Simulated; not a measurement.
# CdSe: what the settings do to the optical spectrum, part 2 of 2

How far do the settings move the optical read-outs of CdSe?

DFT, PBE, plane-wave PAW, default files, scalar-relativistic, independent-particle optical response without local fields.

So far. Step 5 (Scissors of 1.2 eV): ε∞ goes from 8.30 to 6.39, the least direct gap goes from 0.550 to 1.75 eV, the onset goes from 0.631 to 1.75 eV and the main peak goes from 5.14 to 6.34 eV, at about the same cost.

### 6. Scissors of 1.6 eV (continued)

The Im ε has structure finer than the step of the table below, so its rows give means over 0.5 eV, whole bins alone (the curve runs from 0 to 14 eV). Peaks (eV: height): base run 3.15: 7.58, 5.15: 12.4, 6.65: 8.84; scissors of 1.6 eV 4.75: 7.58, 6.75: 12.4, 8.25: 8.84.

The runs together. Im ε against photon energy; means over each step:

```csv
photon energy (eV),base run,scissors of 1.6 eV
0.5,0.451,0
1.0,1.76,0
1.5,2.08,0
2.0,2.42,0.197
2.5,3.12,1.63
3.0,5.91,2.03
3.5,6.45,2.34
4.0,5.32,2.92
4.5,5.14,5.13
5.0,9.29,6.78
5.5,9.00,5.47
6.0,5.83,5.07
6.5,6.76,8.01
7.0,7.45,9.83
7.5,5.98,6.35
8.0,3.50,6.12
8.5,2.30,7.56
9.0,1.68,6.53
9.5,1.46,3.97
10.0,1.42,2.41
10.5,1.48,1.80
11.0,1.35,1.46
11.5,1.17,1.46
12.0,0.790,1.44
12.5,0.718,1.41
13.0,0.805,1.23
13.5,0.726,0.820
```

ε∞ goes from 8.30 to 6.01, the least direct gap goes from 0.550 to 2.15 eV, the onset goes from 0.631 to 2.15 eV and the main peak goes from 5.14 to 6.74 eV, at about the same cost.

### 7. Scissors of 2 eV

input.yaml

```yaml
crystal:
  lattice:
    - [0.0, 3.0702711986, 3.0702711986]
    - [3.0702711986, 0.0, 3.0702711986]
    - [3.0702711986, 3.0702711986, 0.0]
  atoms:
    - { symbol: Cd, position: [0.0, 0.0, 0.0] }
    - { symbol: Se, position: [0.25, 0.25, 0.25] }
kpoints:
  mp_grid: { grid: [7, 7, 7] }
scf:
  occupations: { method: fixed }
hamiltonian:
  xc: pbe
  pseudopotentials: { kind: paw }
output:
  optics:
    e_range: [0, 14]
    de: 0.05
    sigma: 0.1
    scissors: 2.0
    nscf_kmesh: { grid: [6, 6, 6] }
    bands: { spectra_wanted_up_to: 14 }
```

Launch:

```bash
$ dft run input.yaml --threads 4 --pin off --max-ram 8192MiB --backend cpu --events-out ev --progress --plain --runs-dir out
```

Numbers of over 12 decimals in the logs are rounded to 6 here.

The program printed:

```text
[...]
Crystal: 2 atoms, lattice volume = 57.884 Å³
Basis set: ecut = 420 eV, 1139 PW (Γ)
Bands: 22, of which v1, the nominal top of the filled ones, is band 18 counted from 1 (17 counted from 0)
[...]
k-points: 20 of 343 (time reversal used)
[...]
SCF 1 converged in 8 iterations: F = -13724.788967 eV  dr2 = 5.18e-12
[...]
SCF converged after 8 iterations
Free energy (F): -13724.788967 eV
[...]
Fermi energy:    7.071907 eV
[...]
(head of the table of spectra)
# eps_inf(xx yy zz) = 5.691516 5.691516 5.691516
# eps_inf_bands = all
# eps_inf_summed_bands(xx yy zz) = 5.544267 5.544267 5.544267
# eps_inf_completed(xx yy zz) = 5.691516 5.691516 5.691516
# k_sum = mesh_cells
# eps2_relative_error = 0.0023
# eps_inf_relative_error = 0.0038
# f_sum_n_eff(xx yy zz) = 11.317774 11.317774 11.317774 of n_electrons = 36.000000
# f_sum_n_eff_momentum_only(xx yy zz) = 8.896864 8.896864 8.896864
# n_bands = 33
# n_bands_set_by = photon_energy
# valid_up_to_ev = 22.240966
# evaluated_top_ev = 128.000000
# all_electron_strengths = true
# band_completion = completed
# lanczos_steps = 8
# wanted_up_to_ev = 14.000000
# change_inside_cells = 0.0009 (estimated)
```

The job ended after 18 s (4 threads of Intel Xeon at 2.50GHz (Skylake/Cascade Lake), shared host; peak memory 0.63 GiB).

Numbers from this step:

| Item | Value |
| --- | --- |
| electronic dielectric constant ε∞, mean over x, y and z (by symmetry where fewer were run) | 5.692 |
| absorption onset, first axis (α over 10⁴ cm⁻¹, or the direct gap if that lies higher) | 2.550 eV |
| main peak of Im epsilon, first axis | 7.144 eV |
| photocurrent from vertical transitions in a film 500 nm thick on a perfect mirror (two passes), AM1.5G, no front reflection, all carriers collected | 5.570 mA/cm² |
| least direct gap on the mesh | 2.550 eV |
| bands summed | 33 |
| spectra valid up to | 22.24 eV |
| electrons in the f-sum | 11.32 |

The runs together. Im ε against photon energy; read off at these points:

```csv
photon energy (eV),base run,scissors of 2 eV
0.250,0,0
0.500,0.180,0
0.750,1.45,0
1.000,1.80,0
1.250,1.94,0
1.500,2.08,0
1.750,2.23,0
2.000,2.41,0
2.250,2.67,0
2.500,3.07,0.180
2.750,3.80,1.44
3.000,5.97,1.79
3.150,7.58,1.89
3.250,7.34,1.94
3.500,6.41,2.08
3.750,5.74,2.23
4.000,5.28,2.41
4.250,5.04,2.67
4.500,5.06,3.07
4.750,5.58,3.80
5.000,9.67,5.97
5.150,12.4,7.58
5.250,10.9,7.34
5.500,9.21,6.41
5.750,7.27,5.74
6.000,5.57,5.28
6.250,5.04,5.04
6.500,6.53,5.06
6.650,8.84,5.27
6.750,7.77,5.58
7.000,7.12,9.67
7.150,8.00,12.4
7.250,7.40,10.9
7.500,5.98,9.21
7.750,4.75,7.27
8.000,3.38,5.57
8.250,2.59,5.04
8.500,2.26,6.53
8.650,2.20,8.84
8.750,2.03,7.77
9.000,1.63,7.12
9.250,1.50,7.40
9.500,1.40,5.98
9.750,1.55,4.75
10.000,1.40,3.38
10.250,1.34,2.59
10.500,1.51,2.26
10.750,1.52,2.03
11.000,1.34,1.63
11.250,1.27,1.50
11.500,1.23,1.40
11.750,0.874,1.55
12.000,0.764,1.40
12.250,0.780,1.34
12.500,0.689,1.51
12.750,0.747,1.52
13.000,0.839,1.34
13.250,0.761,1.27
13.500,0.683,1.23
13.750,0.832,0.874
14.000,1.20,0.764
```

ε∞ goes from 8.30 to 5.69, the least direct gap goes from 0.550 to 2.55 eV, the onset goes from 0.631 to 2.55 eV and the main peak goes from 5.14 to 7.14 eV, at about the same cost.

### 8. Cost and result

Times are for 4 threads of Intel Xeon at 2.50GHz (Skylake/Cascade Lake), shared host. The series side by side:

```csv
no.,run,least direct gap on the mesh (eV),"absorption onset, first axis (α over 10⁴ cm⁻¹, or the direct gap if that lies higher) (eV)","electronic dielectric constant ε∞, mean over x, y and z (by symmetry where fewer were run)","main peak of Im epsilon, first axis (eV)",time,memory (GiB)
1,spectrum,0.5497,0.6311,8.301,5.144,21 s,0.62
2,scissors of 0.4 eV,0.9497,0.9755,7.456,5.544,23 s,0.63
3,scissors of 0.8 eV,1.350,1.350,6.857,5.944,21 s,0.63
4,scissors of 1.2 eV,1.750,1.750,6.391,6.344,19 s,0.63
5,scissors of 1.6 eV,2.150,2.150,6.012,6.744,18 s,0.63
6,scissors of 2 eV,2.550,2.550,5.692,7.144,18 s,0.63
```

### 9. Results

| Quantity | Value |
| --- | --- |
| electronic dielectric constant ε∞, mean over x, y and z (by symmetry where fewer were run) (independent particles) | 8.30 |
| absorption onset, first axis (α over 10⁴ cm⁻¹, or the direct gap if that lies higher) | 0.631 eV |
| main peak of Im epsilon, first axis | 5.14 eV |
| photocurrent from vertical transitions in a film 500 nm thick on a perfect mirror (two passes), AM1.5G, no front reflection, all carriers collected | 60.9 mA/cm² |

What this shows: ε∞ moves most in “scissors of 2 eV” (-31 %), “scissors of 1.6 eV” (-28 %) and “scissors of 1.2 eV” (-23 %). The absorption coefficient passes 10⁴ cm⁻¹ at 0.63 eV, in the infrared, so it absorbs across the visible. Across the runs of step 8 the least direct gap on the mesh runs from 0.550 eV (spectrum) to 2.55 eV (scissors of 2 eV). Excitons and phonon-assisted transitions are missing, and so are local fields; PBE gaps are as a rule too small, which pulls the onset down and ε∞ up. In the base run ε includes the program's bounded estimate of what the bands above those summed add.

[Logs are printed without paths, hosts, clocks, repeated set-up lines and the standing remarks that a program may print on its own settings, such as how far it seeks lower states.]

[Hosts, paths, dates, database ids (printed as entryN), source tags and the programs' standing remarks are cut or masked in the printed files.]
